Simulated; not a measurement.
# Magnetic state of BaFeO3 from several starts

Aim: find out whether BaFeO3 carries moments, and which collinear order costs least.

Method: PBE with U = 4.5 eV on Fe d; plane-wave spin-polarised DFT, collinear, PAW, self-consistent single point; PAW set soft_1.

The database entry behind the starting cell differs from later determinations by our own check (an axis about 1.3 % long against later determinations), so it need not match the best structure at ambient conditions.

## Step 1: The structure

The structure is cubic, space group Pm-3m (No. 221). Conventional cell: a = 4.020 Å, b = 4.020 Å, c = 4.020 Å, α = 90.00°, β = 90.00°, γ = 90.00°. Nearest to Ba lie 12 O at 2.84 Å. Nearest to Fe lie 6 O at 2.01 Å. O has 2 Fe at 2.01 Å and 4 Ba at 2.84 Å nearest. Farther neighbours and most contacts between anions are not listed.

## Step 2: Start 1: ferro +

The first start has every moment pointing the same way.

Contents of input.yaml:

```yaml
crystal:
  lattice:
    - [4.02, 0.0, 0.0]
    - [0.0, 4.02, 0.0]
    - [0.0, 0.0, 4.02]
  atoms:
    - { symbol: Ba, position: [0.0, 0.0, 0.0] }
    - { symbol: Fe, position: [0.5, 0.5, 0.5], spin: 4.0 }
    - { symbol: O, position: [0.5, 0.5, 0.0] }
    - { symbol: O, position: [0.0, 0.5, 0.5] }
    - { symbol: O, position: [0.5, 0.0, 0.5] }
magnetization:
  spin_polarized: true
kpoints:
  mp_grid: { grid: [6, 6, 6] }
hamiltonian:
  xc: pbe
  hubbard:
    sites: [{ species: Fe, l: d, u_eff: 4.5 }]
    projectors: ortho-atomic
  pseudopotentials: { kind: paw, paw: { folder: soft_1 } }
scf:
  occupations: { method: fermi_dirac, width: 0.05 }
checkpoint:
  write: ground.run
  compress: false
  write_wavefunctions: false
  write_every: 100000
```

On the command line:

```bash
$ dft run input.yaml --threads 4 --pin off --max-ram 8192MiB --backend cpu --events-out ev --progress --plain --runs-dir out
```

Numbers of over 12 decimals in the logs are rounded to 6 here.

What it wrote:

```text
Engine: dft, x86_64-unknown-linux-gnu
Pseudopotentials: kind: paw
Pseudopotential: Ba, paw, valence charge 10, recommended cutoff 420 eV (normal), soft_1/Ba.paw
Pseudopotential: Fe, paw, valence charge 16, recommended cutoff 420 eV (normal), soft_1/Fe.paw
Pseudopotential: O, paw, valence charge 6, recommended cutoff 420 eV (normal), soft_1/O.paw
Functional definition: PBE
  parameter kappa = 0.804
  parameter beta = 0.066725
  exchange = pbe_x(kappa = kappa, mu = beta*pi^2/3)
  correlation = pbe_c(beta = beta)
Crystal: 5 atoms, lattice volume = 64.965 Å³
Basis set: ecut = 420 eV, 1309 PW (Γ)
Bands: 29, of which v1, the nominal top of the filled ones, is band 22 counted from 1 (21 counted from 0)
Symmetry: 48 space group operations
Space group: Pm-3m (ITA 221), of the structure as read, at distance tolerance 4.0e-5 Å
Magnetic group: BNS 221.92 (UNI 1594), of the structure as read, at distance tolerance 4.0e-5 Å
k-points: 20 of 216
Non-local potential: Ba, projectors of the file, l = 0: 3, l = 1: 2, l = 2: 2, l = 3: 2
Non-local potential: Fe, projectors of the file, l = 0: 3, l = 1: 2, l = 2: 3, l = 3: 1
Non-local potential: O, projectors of the file, l = 0: 2, l = 1: 2, l = 2: 1
PAW form: soft (Blöchl's): semilocal exchange-correlation on the pseudo side does not see the compensation charge
PAW one-centre angular grid: Ba, 194 points (default); XC on 64 Gauss nodes
PAW one-centre angular grid: Fe, 590 points (default); XC on 64 Gauss nodes
PAW one-centre angular grid: O, 110 points (default); XC on 64 Gauss nodes
Initial density: superposition of atomic densities (chi_scale 0.1, normalization cell, long waves kept (reshape's long-wave potential 0.00 eV rms))
Starting moments: Σ|m| = 4 μB on 1 of 5 sites
Initial wavefunctions: pseudopotential atomic-orbital guess
Functional: x = pbe(κ = 0.804, μ = 0.219515), c = pbe(β = 0.066725)
SCF iter   1: F=—  HF=-12132.374459 eV  |F-HF|=—  |Δ(HF+E_count)|=         —  Δρ=3.81e-2 (↑3.81e-2 ↓3.60e-2)  dr2=3.26e0  dr2_m=1.95e-1  M=4.005 μB ∫|m|=4.335 μB  β_m=1.00  ethr=3.10e-3  ⟨swp⟩=9.5  Hψ=6151  notcnv=0
preconditioner: auto → Kerker (q_TF=auto, 2.557 Å⁻¹)  [metal: Δε(μ)=0.183 eV  Ē_g=12.778 eV  σ=0.050 eV  W_gap=0.49  n_scr=18 (ndim 8)  ℏωp=27.6 eV  f_vac=0.000  D(μ)=0.70/eV (n_scr^D=0)]
spin=Collinear: Kerker preconditioning applied to the charge; magnetization (m = ρ↑ − ρ↓) channel mixes plain (no charge-response kernel on spin).
SCF iter   2: F=—  HF=-12132.258879 eV  |F-HF|=—  |Δ(HF+E_count)|=   1.16e-1  Δρ=2.29e-2 (↑2.14e-2 ↓2.29e-2)  dr2=2.09e0  dr2_m=8.72e-3  M=4.003 μB ∫|m|=4.439 μB  β_m=1.00  ethr=3.10e-3  ⟨swp⟩=2.8  Hψ=2064  notcnv=0  defer=74
preconditioner: auto → Resta (q_TF=auto, 2.557 Å⁻¹)  ε∞=5.5  [insulator: Δε(μ)=0.208 eV  Ē_g=12.969 eV  σ=0.050 eV  W_gap=0.51  n_scr=18 (ndim 8)  ℏωp=27.6 eV  f_vac=0.000  D(μ)=0.64/eV (n_scr^D=0)  ε∞_Penn≈5.5]
spin=Collinear: Resta preconditioning applied to the charge; magnetization (m = ρ↑ − ρ↓) channel mixes plain (no charge-response kernel on spin).
SCF iter   3: F=—  HF=-12131.998088 eV  |F-HF|=—  |Δ(HF+E_count)|=   2.61e-1  Δρ=1.17e-2 (↑1.09e-2 ↓1.17e-2)  dr2=4.45e-1  dr2_m=6.42e-3  M=4.035 μB ∫|m|=4.384 μB  β_m=0.30  ethr=3.10e-3  ⟨swp⟩=3.7  Hψ=1894  notcnv=0  defer=74
SCF iter   4: F=—  HF=-12131.931233 eV  |F-HF|=—  |Δ(HF+E_count)|=   6.69e-2  Δρ=8.17e-3 (↑8.17e-3 ↓6.21e-3)  dr2=1.46e-1  dr2_m=4.06e-3  M=4.056 μB ∫|m|=4.387 μB  β_m=0.30  ethr=1.01e-3  ⟨swp⟩=3.4  Hψ=2409  notcnv=0  defer=75
SCF iter   5: F=—  HF=-12131.913675 eV  |F-HF|=—  |Δ(HF+E_count)|=   1.76e-2  Δρ=5.16e-3 (↑4.64e-3 ↓5.16e-3)  dr2=1.13e-2  dr2_m=9.48e-3  M=4.087 μB ∫|m|=4.371 μB  β_m=0.30  ethr=3.33e-4  ⟨swp⟩=2.8  Hψ=2226  notcnv=0  defer=77
SCF iter   6: F=—  HF=-12131.940364 eV  |F-HF|=—  |Δ(HF+E_count)|=   2.67e-2  Δρ=6.04e-3 (↑2.71e-3 ↓6.04e-3)  dr2=1.69e-2  dr2_m=9.13e-3  M=4.102 μB ∫|m|=4.362 μB  β_m=0.30  ethr=2.56e-5  ⟨swp⟩=2.3  Hψ=1706  notcnv=0  defer=76
SCF iter   7: F=—  HF=-12131.949581 eV  |F-HF|=—  |Δ(HF+E_count)|=   9.22e-3  Δρ=3.01e-3 (↑3.01e-3 ↓1.98e-3)  dr2=9.68e-4  dr2_m=3.40e-3  M=4.097 μB ∫|m|=4.366 μB  β_m=1.00  ethr=2.56e-5  ⟨swp⟩=2.7  Hψ=1864  notcnv=0  defer=76
SCF iter   8: F=—  HF=-12131.957311 eV  |F-HF|=—  |Δ(HF+E_count)|=   7.73e-3  Δρ=1.15e-3 (↑9.75e-4 ↓1.15e-3)  dr2=2.36e-4  dr2_m=5.99e-4  M=4.118 μB ∫|m|=4.367 μB  β_m=0.30  ethr=2.20e-6  ⟨swp⟩=2.0  Hψ=2132  notcnv=0  defer=76
SCF iter   9: F=—  HF=-12131.959668 eV  |F-HF|=—  |Δ(HF+E_count)|=   2.36e-3  Δρ=1.10e-3 (↑1.10e-3 ↓6.01e-4)  dr2=8.45e-4  dr2_m=2.65e-4  M=4.119 μB ∫|m|=4.369 μB  β_m=0.30  ethr=5.35e-7  ⟨swp⟩=2.1  Hψ=2141  notcnv=0  defer=73
Mixer restart at iter 9: flushing history
spin-set hold released at iteration 9 (site moments contracting): the magnetisation degrees of freedom join the quasi-Newton model from the next iteration; the mixer history was flushed
SCF iter  10: F=—  HF=-12131.960639 eV  |F-HF|=—  |Δ(HF+E_count)|=   9.71e-4  Δρ=9.22e-4 (↑7.21e-4 ↓9.22e-4)  dr2=2.62e-5  dr2_m=3.95e-4  M=4.125 μB ∫|m|=4.367 μB  β_m=0.53  ethr=5.35e-7  ⟨swp⟩=2.2  Hψ=1588  notcnv=0  defer=73
SCF iter  11: F=—  HF=-12131.961626 eV  |F-HF|=—  |Δ(HF+E_count)|=   9.87e-4  Δρ=7.94e-4 (↑7.94e-4 ↓4.38e-4)  dr2=2.05e-4  dr2_m=1.89e-4  M=4.129 μB ∫|m|=4.368 μB  β_m=0.72  ethr=5.95e-8  ⟨swp⟩=2.2  Hψ=2004  notcnv=0  defer=73
SCF iter  12: F=—  HF=-12131.962075 eV  |F-HF|=—  |Δ(HF+E_count)|=   4.49e-4  Δρ=6.62e-4 (↑2.77e-4 ↓6.62e-4)  dr2=2.14e-4  dr2_m=1.05e-4  M=4.141 μB ∫|m|=4.367 μB  β_m=0.86  ethr=5.95e-8  ⟨swp⟩=2.4  Hψ=2015  notcnv=0  defer=73
SCF iter  13: F=—  HF=-12131.962092 eV  |F-HF|=—  |Δ(HF+E_count)|=   1.76e-5  Δρ=1.39e-4 (↑2.69e-5 ↓1.39e-4)  dr2=9.92e-6  dr2_m=2.82e-6  M=4.145 μB ∫|m|=4.368 μB  β_m=0.74  ethr=5.95e-8  ⟨swp⟩=2.1  Hψ=2000  notcnv=0  defer=71
SCF iter  14: F=—  HF=-12131.962091 eV  |F-HF|=—  |Δ(HF+E_count)|=   9.76e-7  Δρ=2.15e-5 (↑1.30e-5 ↓2.15e-5)  dr2=2.70e-7  dr2_m=1.07e-7  M=4.146 μB ∫|m|=4.368 μB  β_m=0.87  ethr=2.25e-8  ⟨swp⟩=2.2  Hψ=1774  notcnv=0  defer=71
SCF iter  15: F=—  HF=-12131.962092 eV  |F-HF|=—  |Δ(HF+E_count)|=   1.14e-7  Δρ=1.62e-5 (↑6.19e-6 ↓1.62e-5)  dr2=2.54e-7  dr2_m=2.30e-8  M=4.146 μB ∫|m|=4.368 μB  β_m=0.94  ethr=2.27e-10  ⟨swp⟩=2.0  Hψ=2206  notcnv=0
SCF iter  16: F=-12131.962092 eV  HF=-12131.962092 eV  |F-HF|=1.49e-8  |Δ(HF+E_count)|=   1.69e-8  Δρ=3.86e-6 (↑2.37e-6 ↓3.86e-6)  dr2=1.81e-8  dr2_m=2.34e-9  M=4.146 μB ∫|m|=4.368 μB  ethr=2.27e-10  ⟨swp⟩=1.2  Hψ=2787  notcnv=0
SCF 1 converged in 16 iterations: F = -12131.962092 eV  dr2 = 1.81e-8
  greatest PAW one-centre occupation: 1.000 electrons in one spin orbital (limit 2), on the Fe atom at site 1 (counted from 0), in its partial waves of l = 0
SCF converged after 16 iterations
Magnetization: 4.1458 μB (24.0729 up, 19.9271 down)
Absolute magnetization: 4.3863 μB (∫|ρ↑−ρ↓|, with the PAW one-centre terms)
Spin contamination: 0.2568 ħ² per cell (⟨S²⟩ above its minimum at these occupations)
Per-site moments (μB) at R_I (Å): [(0.00682192, 1.172560), (3.625694, 0.829125), (0.053440, 0.829125), (0.053440, 0.829125), (0.053440, 0.829125)]
Free energy (F): -12131.962092 eV
Harris-Foulkes:  -12131.962092 eV  (|F-HF|=1.49e-8)
Internal energy: -12131.947021 eV  (E = F + TS)
E sigma→0 (E₀):  -12131.954556 eV
Entropy (-TS):   -0.015071 eV (-3.014 meV/atom)
Fermi energy:    9.851296 eV
--- Per-component energies (eV) ---
  E_band       = -347.885442
  E_kinetic    = 981.663925
  E_local      = -4276.320668  (includes V_loc(G=0)·N_el)
  E_nonlocal   = 535.341261
  E_hartree    = 1722.952012
  E_xc         = -522.583536
  E_vxc        = -542.856205  (∫ρ·V_xc dr)
  E_hubbard    = 2.179012  (on-site DFT+U / exact-exchange correction)
  E_vhub       = -8.926972  (the Hubbard potential's part of the band-sum identity)
  E_paw        = -7057.806944  (= ΣΔE_a)
  E_vpaw       = -482.683702  (= ΣTr[D̂ρ^β])
  E_aug_tail   = 0.000931  (compensation charges beyond the density's cutoff)
  E_ewald      = -3517.373015
  E_smearing   = -0.015071  (= −TS)
  E_closure    = -0.000000  (closes the sum)
  Σ components = -12131.962092   (vs F -12131.962092, Δ=0.00e0)
Occupation matrices written to <dir>
```

It took 1.6 s on 4 threads of Intel Xeon Platinum 8488C (Sapphire Rapids), shared host; peak memory 0.47 GiB; 5.2 s of CPU time.

The column dr2 measures how far the density is from self-consistency, as an energy; F and HF (Harris–Foulkes) agree once it is small.

Site moment by atom:

```
atom  site moment (μB)
 Ba1              0.01
 Fe2              3.63
  O3              0.05
  O4              0.05
  O5              0.05
```

The run ends ferromagnetic, with moments up to 3.63 μB.

## Step 3: Start 2: antiferro q=(1/2,1/2,1/2) +−

Wavevectors q are in fractions of the reciprocal vectors of the first cell as typed.

Opposed moments come next; the k mesh has the same density, so that energies compare.

The shells start from the occupation matrices of the lowest run so far, in the hope that the orders share one orbital state.

This order needs a doubled cell of 10 atoms.

Contents of input.yaml:

```yaml
crystal:
  lattice:
    - [8.04, 0.0, 0.0]
    - [4.02, 4.02, 0.0]
    - [4.02, 0.0, 4.02]
  atoms:
    - { symbol: Ba, position: [0.0, 0.0, 0.0] }
    - { symbol: Ba, position: [0.5, 0.0, 0.0] }
    - { symbol: Fe, position: [0.75, 0.5, 0.5], spin: 4.0 }
    - { symbol: Fe, position: [0.25, 0.5, 0.5], spin: -4.0 }
    - { symbol: O, position: [0.0, 0.5, 0.0] }
    - { symbol: O, position: [0.5, 0.5, 0.0] }
    - { symbol: O, position: [0.5, 0.5, 0.5] }
    - { symbol: O, position: [0.0, 0.5, 0.5] }
    - { symbol: O, position: [0.0, 0.0, 0.5] }
    - { symbol: O, position: [0.5, 0.0, 0.5] }
magnetization:
  spin_polarized: true
kpoints:
  mp_grid: { grid: [3, 6, 6] }
hamiltonian:
  xc: pbe
  hubbard:
    occupation_matrices:
      a1_more:
        matrix:
          - [0.9233, 0.0, 0.0, 0.0, 0.0]
          - [0.0, 0.9976, 0.0, 0.0, 0.0]
          - [0.0, 0.0, 0.9976, 0.0, 0.0]
          - [0.0, 0.0, 0.0, 0.9233, 0.0]
          - [0.0, 0.0, 0.0, 0.0, 0.9976]
      a1_less:
        matrix:
          - [0.2876, 0.0, 0.0, 0.0, 0.0]
          - [0.0, 0.1633, 0.0, 0.0, 0.0]
          - [0.0, 0.0, 0.1633, 0.0, 0.0]
          - [0.0, 0.0, 0.0, 0.2876, 0.0]
          - [0.0, 0.0, 0.0, 0.0, 0.1633]
    sites:
      - { site: 2, l: d, u_eff: 4.5, starting_ns: [{ spin: up, occupation_matrix: a1_more }, { spin: down, occupation_matrix: a1_less }] }
      - { site: 3, l: d, u_eff: 4.5, starting_ns: [{ spin: up, occupation_matrix: a1_less }, { spin: down, occupation_matrix: a1_more }] }
    projectors: ortho-atomic
  pseudopotentials: { kind: paw, paw: { folder: soft_1 } }
scf:
  occupations: { method: fermi_dirac, width: 0.05 }
  lower_state_search: "off"
checkpoint:
  write: ground.run
  compress: false
  write_wavefunctions: false
  write_every: 100000
```

What it wrote:

```text
[...]
Crystal: 10 atoms, lattice volume = 129.930 Å³
Basis set: ecut = 420 eV, 2637 PW (Γ)
Bands: 58, of which v1, the nominal top of the filled ones, is band 44 counted from 1 (43 counted from 0)
Symmetry: 48 space group operations
[...]
k-points: 10 of 108
[...]
Starting moments: Σ|m| = 8 μB on 2 of 10 sites
Starting magnetic order: antiferromagnet; a translation exchanges its spin sublattices: spin-degenerate at every k-point
[...]
SCF iter   1: F=—  HF=-24264.426162 eV  |F-HF|=—  |Δ(HF+E_count)|=         —  Δρ=3.64e-2 (↑3.64e-2 ↓3.64e-2)  dr2=6.43e0  dr2_m=1.84e-1  M=0.000 μB ∫|m|=7.776 μB  β_m=1.00  ethr=3.10e-3  ⟨swp⟩=6.5  Hψ=2303  notcnv=0  defer=30
[...]
SCF iter  15: F=-24263.569314 eV  HF=-24263.569314 eV  |F-HF|=3.30e-8  |Δ(HF+E_count)|=   1.23e-7  Δρ=3.32e-6 (↑3.32e-6 ↓3.32e-6)  dr2=4.39e-8  dr2_m=4.41e-10  M=0.000 μB ∫|m|=8.015 μB  ethr=1.14e-10  ⟨swp⟩=1.7  Hψ=1438  notcnv=0
SCF 1 converged in 15 iterations: F = -24263.569314 eV  dr2 = 4.39e-8
[...]
SCF converged after 15 iterations
Magnetization: 0.0000 μB (44.0000 up, 44.0000 down)
Absolute magnetization: 8.0212 μB (∫|ρ↑−ρ↓|, with the PAW one-centre terms)
[...]
Per-site moments (μB) at R_I (Å): [(-5.179996642852306e-16, 1.172560), (5.016879025947092e-16, 1.172560), (3.595533, 0.829125), (-3.595533, 0.829125), (3.359373100299377e-17, 0.829125), (-2.207587789861561e-17, 0.829125), (-5.195986400856476e-16, 0.829125), (5.228669892956665e-16, 0.829125), (3.824700619983726e-17, 0.829125), (-4.504985663323712e-17, 0.829125)]
Free energy (F): -24263.569314 eV
[...]
Internal energy: -24263.515208 eV  (E = F + TS)
E sigma→0 (E₀):  -24263.542261 eV
Entropy (-TS):   -0.054106 eV (-5.411 meV/atom)
Fermi energy:    9.735468 eV
[...]
--- Specified on-site occupations, and those of the state reported ---
  electrons in the specified blocks: 11.8090 specified, 11.8859 found
  site 2 (l=d) ↓: largest change of an orbital's occupation 0.0636; electrons 1.0651 specified, 1.0870 found; spectral distance 0.1085
  site 3 (l=d) ↑: largest change of an orbital's occupation 0.0636; electrons 1.0651 specified, 1.0870 found; spectral distance 0.1085
[...]
Occupation matrices written to <dir>
```

Run time: 1.8 s. Hardware: 4 threads; peak memory 0.68 GiB.

Site moment by atom:

```
atom  site moment (μB)
 Ba1              0.00
 Ba2              0.00
 Fe3              3.60
 Fe4             -3.60
  O5              0.00
  O6              0.00
  O7              0.00
  O8              0.00
  O9              0.00
 O10              0.00
```

The run ends antiferromagnetic, with moments up to 3.60 μB, 35.5 meV an atom above the first run in free energy.

(Continued in part 2 of 2.)

[Logs and program files are shortened in this print: banners, set-up blocks, solver, clock and traceback lines can be left out without a mark of their own.]

[Logs are printed without paths, hosts, clocks, repeated set-up lines and the standing remarks that a program may print on its own settings, such as how far it seeks lower states.]

[Hosts, paths, dates, database ids (printed as entryN), source tags and the programs' standing remarks are cut or masked in the printed files.]

[Where a cell is said to come from a database of computed structures, the database is the Materials Project.]
